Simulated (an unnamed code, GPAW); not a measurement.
**Polarisability and absorbance of two-dimensional Ga2SeS (model structure)**

Aim: how much light one layer of Ga2SeS (model structure) absorbs, and at which energies. The structure is a model built here, which may or may not match a known phase. The cell is first relaxed with the unnamed code.

Method: DFT, LDA, plane-wave PAW (GPAW data sets), scalar-relativistic, RPA, optical limit, in GPAW 26.7.0.

Report form: the programs' logs are mostly left out.

## Step 1: The starting structure

The cell holds 4 atoms: 1 Se, 2 Ga and 1 S. Cell: a = 3.711 Å, b = 3.711 Å, c = 33.206 Å, α = 90.0°, β = 90.0°, γ = 60.0°. The S of the upper face replaced by Se in a single layer of GaS. Vacuum lies along c. The height across the vacuum is the one that the program set for its solve, not the one typed.

## Step 2: Relaxation

The structure was built or cut out here, so it is relaxed before any spectrum is computed.

This step: DFT, LDA, plane-wave PAW, default files, scalar-relativistic, relaxation (unnamed code).

input.yaml

```yaml
crystal:
  lattice:
    - [3.7108056384, -5.8e-09, 0.0]
    - [1.8554028242, 3.2136519485, 0.0]
    - [0.0, 0.0, 20.56739631]
  atoms:
    - { symbol: Se, position: [0.0, 0.0, 0.61433657] }
    - { symbol: Ga, position: [0.6666666667, 0.6666666667, 0.56098839] }
    - { symbol: Ga, position: [0.6666666667, 0.6666666667, 0.43901161] }
    - { symbol: S, position: [0.3333333333, 0.3333333333, 0.38566343] }
  periodic: [true, true, false]
kpoints:
  mp_grid: { grid: [7, 7, 1] }
scf:
  occupations: { method: fermi_dirac, width: 0.05 }
hamiltonian:
  xc: lda
output:
  forces: true
  stress: true
relax:
  f_tol: 0.02
  max_steps: 50
  cell: {}
```

On the command line:

```bash
$ dft run input.yaml --threads 1 --pin off --max-ram 4096MiB --backend cpu --events-out ev --progress --plain --runs-dir out
```

It took 33 s on 1 thread of Arm Neoverse V2, shared host; peak memory 0.46 GiB.

With the open boundary the program solves in a cell lengthened to 33.2 Å along the normal; volumes below are of that cell.

The steps of the relaxation:

| step | energy less that of the first step (eV) | largest force component (eV/Å) | volume (Å³) |
| --- | --- | --- | --- |
| 1 | 0.0000 | 1.1264 | 395.99 |
| 2 | -0.1239 | 0.1677 | 385.16 |
| 3 | -0.1303 | 0.0773 | 380.71 |
| 4 | -0.1310 | 0.0039 | 378.85 |
| 5* | -0.1303 | 0.0041 | 378.85 |

Relaxation steps marked * repeat the geometry before them on a plane-wave basis chosen anew for their cell, so energy and pressure can jump there.

Forces are held to the 6 operations that the run works with; a distortion that breaks them can't arise in this run.

| cell as run | before | after | change |
| --- | --- | --- | --- |
| a (Å) | 3.711 | 3.630 | -2.2 % |
| b (Å) | 3.711 | 3.630 | -2.2 % |

The atoms that moved most (Å, along periodic axes as changes of fractional coordinates times the final cell, across vacuum about the mean position):

| atom | dx | dy | dz | length |
| --- | --- | --- | --- | --- |
| Ga2 | 0.000 | 0.000 | -0.096 | 0.096 |
| S4 | 0.000 | 0.000 | 0.079 | 0.079 |
| Ga3 | 0.000 | 0.000 | 0.013 | 0.013 |

Final coordinates:

```cif
data_structure
_symmetry_space_group_name_H-M 'P 1'
_symmetry_Int_Tables_number 1
_cell_length_a 3.6296
_cell_length_b 3.6296
_cell_length_c 33.2064
_cell_angle_alpha 90.000
_cell_angle_beta 90.000
_cell_angle_gamma 60.000
_cell_volume 378.85
loop_
_atom_site_label
_atom_site_type_symbol
_atom_site_fract_x
_atom_site_fract_y
_atom_site_fract_z
_atom_site_occupancy
Se1 Se 0.00000 0.00000 0.38062 1
Ga2 Ga 0.66667 0.66667 0.34458 1
Ga3 Ga 0.66667 0.66667 0.27232 1
S4 S 0.33333 0.33333 0.24124 1
```

The relaxation ends with a largest force component of 0.0041 eV/Å.

## Step 3: Ground state

The self-consistent density comes first; it also tells whether there is a gap, which decides the occupations and the need for a Drude term.

This step: DFT, LDA, plane-wave PAW (GPAW data sets), scalar-relativistic, ground state (GPAW 26.7.0).

The cell differs from the one that the last finished run ended in (c 33.206 → 20.567 Å).

gs.py

```python
from ase import Atoms
from ase.dft.bandgap import bandgap
from gpaw import GPAW, PW, FermiDirac

atoms = Atoms(['Se', 'Ga', 'Ga', 'S'],
              cell=[[3.629593236629, -0.000000005679, 0.000000000000],
                    [1.814796623233, 3.143319945485, 0.000000000000],
                    [0.000000000000, 0.000000000000, 20.567396310000]],
              scaled_positions=[[1.000000000000, 0.000000000000, 0.612514997000],
                                [0.666666666667, 0.666666666667, 0.554324836600],
                                [0.666666666667, 0.666666666667, 0.437661226400],
                                [0.333333333333, 0.333333333333, 0.387485003000]],
              pbc=[True, True, False])
atoms.calc = GPAW(mode=PW(400), xc='LDA', kpts={'size': (7, 7, 1), 'gamma': True},
                  occupations=FermiDirac(0.05), maxiter=150, txt='gs.txt')
print('energy (eV)', atoms.get_potential_energy())
print('Fermi level (eV)', atoms.calc.get_fermi_level())
print('valence electrons', atoms.calc.get_number_of_electrons())
print('gap (eV)', bandgap(atoms.calc, output=None)[0])
print('direct gap (eV)', bandgap(atoms.calc, direct=True, output=None)[0])
atoms.calc.write('gs.gpw')
```

On the command line:

```bash
$ OMP_NUM_THREADS=1 python gs.py
```

Numbers from this step:

| Quantity | Value |
| --- | --- |
| energy | -18.20 eV |
| Fermi energy | -1.246 eV |
| gap on the k-mesh | 2.241 eV |
| direct gap on the mesh | 2.366 eV |
| electrons | 18 |

There is a gap, 2.24 eV on this mesh (points off the mesh can give less), so no carriers' term is needed.

## Step 4: Bands for the response

At the fixed density, many empty bands are solved on the mesh of the response, since the spectrum sums over them.

This step: DFT, LDA, plane-wave PAW (GPAW data sets), scalar-relativistic, bands at fixed density (GPAW 26.7.0).

nscf.py

```python
from ase.dft.bandgap import bandgap
from gpaw import GPAW, FermiDirac

calc = GPAW('gs.gpw').fixed_density(kpts={'size': (20, 20, 1), 'gamma': True}, nbands=58, convergence={'bands': 52},
                                    occupations=FermiDirac(0.001), txt='nscf.txt')
print('gap (eV)', bandgap(calc, output=None)[0])
print('direct gap (eV)', bandgap(calc, direct=True, output=None)[0])
print('top band over the Fermi level (eV)', min(calc.get_eigenvalues(kpt=k)[51] for k in range(len(calc.get_ibz_k_points()))) - calc.get_fermi_level())
calc.write('full.gpw', mode='all')
```

On the command line:

```bash
$ OMP_NUM_THREADS=1 python nscf.py
```

Read-outs, printed or worked out from the files:

```
gap on the k-mesh : 2.230 eV
```

## Step 5: Dielectric function, RPA

Transitions between filled and empty bands, summed over the zone, give the optical response, so mesh, band count and broadening shape it.

The induced potential is part of this response.

This step: DFT, LDA, plane-wave PAW (GPAW data sets), scalar-relativistic, RPA, optical limit (GPAW 26.7.0).

df.py

```python
from gpaw.response.df import DielectricFunction

df = DielectricFunction('full.gpw', frequencies={'type': 'nonlinear', 'domega0': 0.03, 'omega2': 8},
                        ecut=50,
                        eta=0.05,
                        nbands=52,
                        truncation='2D',
                        txt='df.txt')
for direction in ['x', 'z']:
    df.get_polarizability(xc='RPA', direction=direction, filename=f'df_{direction}.csv')
```

On the command line:

```bash
$ OMP_NUM_THREADS=1 python df.py
```

This step gave:

| Property | Result |
| --- | --- |
| static polarisability along x | 3.819 Å |

The absorbance of the free sheet, E ∥ x has structure finer than the step of the table below, so its rows give means over 0.5 eV, whole bins alone (the curve runs from 0 to 15.0 eV). Peaks (eV: height): 4.11: 14.8, 4.93: 25.3, 6.02: 22.8, 6.99: 15.4, 7.67: 12.3.

Sum at mesh points, not converged in k; values under the direct gap are tails of Lorentzian lines. The absorbance of the free sheet, E ∥ x by photon energy; means over each step:

| photon energy (eV) | absorbance of the free sheet, E ∥ x (%) |
| --- | --- |
| 0.5 | 0.00284 |
| 1.0 | 0.0118 |
| 1.5 | 0.0319 |
| 2.0 | 0.0946 |
| 2.5 | 0.789 |
| 3.0 | 2.52 |
| 3.5 | 5.54 |
| 4.0 | 12.0 |
| 4.5 | 13.2 |
| 5.0 | 23.0 |
| 5.5 | 22.7 |
| 6.0 | 21.6 |
| 6.5 | 16.8 |
| 7.0 | 13.2 |
| 7.5 | 10.8 |
| 8.0 | 9.71 |
| 8.5 | 7.66 |
| 9.0 | 6.99 |
| 9.5 | 7.41 |
| 10.0 | 7.37 |
| 10.5 | 7.38 |
| 11.0 | 7.39 |
| 11.5 | 6.95 |
| 12.0 | 5.45 |
| 12.5 | 4.74 |
| 13.0 | 3.82 |
| 13.5 | 3.27 |
| 14.0 | 3.04 |
| 14.5 | 2.91 |

The Im polarisability per area has structure finer than the step of the table below, so its rows give means over 0.5 eV, whole bins alone (the curve runs from 0 to 15.0 eV). Peaks (eV: height): E ∥ x 4.11: 6.70, 4.93: 11.1; E ∥ z 6.66: 0.164, 13.00: 0.468, 14.68: 0.576.

Sum at mesh points, not converged in k; values under the direct gap are tails of Lorentzian lines. Table of Im polarisability per area by photon energy; means over each step:

| photon energy (eV) | E ∥ x (Å) | E ∥ z (Å) |
| --- | --- | --- |
| 0.5 | 0.00818 | 1.7e-4 |
| 1.0 | 0.0180 | 3.5e-4 |
| 1.5 | 0.0329 | 6.0e-4 |
| 2.0 | 0.0727 | 0.00119 |
| 2.5 | 0.493 | 0.00790 |
| 3.0 | 1.34 | 0.0213 |
| 3.5 | 2.64 | 0.0322 |
| 4.0 | 5.42 | 0.0211 |
| 4.5 | 5.40 | 0.0371 |
| 5.0 | 9.69 | 0.0288 |
| 5.5 | 8.60 | 0.0409 |
| 6.0 | 7.37 | 0.108 |
| 6.5 | 5.03 | 0.135 |
| 7.0 | 3.45 | 0.122 |
| 7.5 | 2.56 | 0.0804 |
| 8.0 | 2.14 | 0.0656 |
| 8.5 | 1.54 | 0.0561 |
| 9.0 | 1.32 | 0.0957 |
| 9.5 | 1.33 | 0.164 |
| 10.0 | 1.25 | 0.203 |
| 10.5 | 1.20 | 0.245 |
| 11.0 | 1.15 | 0.289 |
| 11.5 | 1.02 | 0.317 |
| 12.0 | 0.759 | 0.324 |
| 12.5 | 0.627 | 0.332 |
| 13.0 | 0.481 | 0.403 |
| 13.5 | 0.394 | 0.379 |
| 14.0 | 0.352 | 0.507 |
| 14.5 | 0.326 | 0.546 |

## Step 6: What came out

```
static polarisability along x : 3.82 Å
```

At this level (LDA, RPA) the Ga2SeS sheet has a static in-plane polarisability of 3.82 Å and absorbs 0.2 % of green light at normal incidence. On the mesh the gap is 2.23 eV and the least direct gap 2.37 eV, so on this mesh the band edges lie at different points. Excitons and phonon-assisted transitions are missing; LDA gaps are as a rule too small, which pulls the onset down and the polarisability up. GPAW gives the polarisability directly, with the Coulomb interaction cut off across the sheet. The mesh misses the corner K of the hexagonal zone, so gaps read from it can be too wide where band edges lie there. The sum runs over mesh points 0.10 Å⁻¹ apart with no interpolation, so peaks are partly noise of the mesh and static values carry its error. Besides steps told in other documents, this task had 1 step that the program refused or didn't finish; those not told in a step above aren't shown.

[Machine, clock and banner lines and Python warnings are left out of the logs.]

[Logs are printed without paths, hosts, clocks, repeated set-up lines and the standing remarks that a program may print on its own settings, such as how far it seeks lower states.]

[Hosts, paths, dates, database ids (printed as entryN), source tags and the programs' standing remarks are cut or masked in the printed files.]
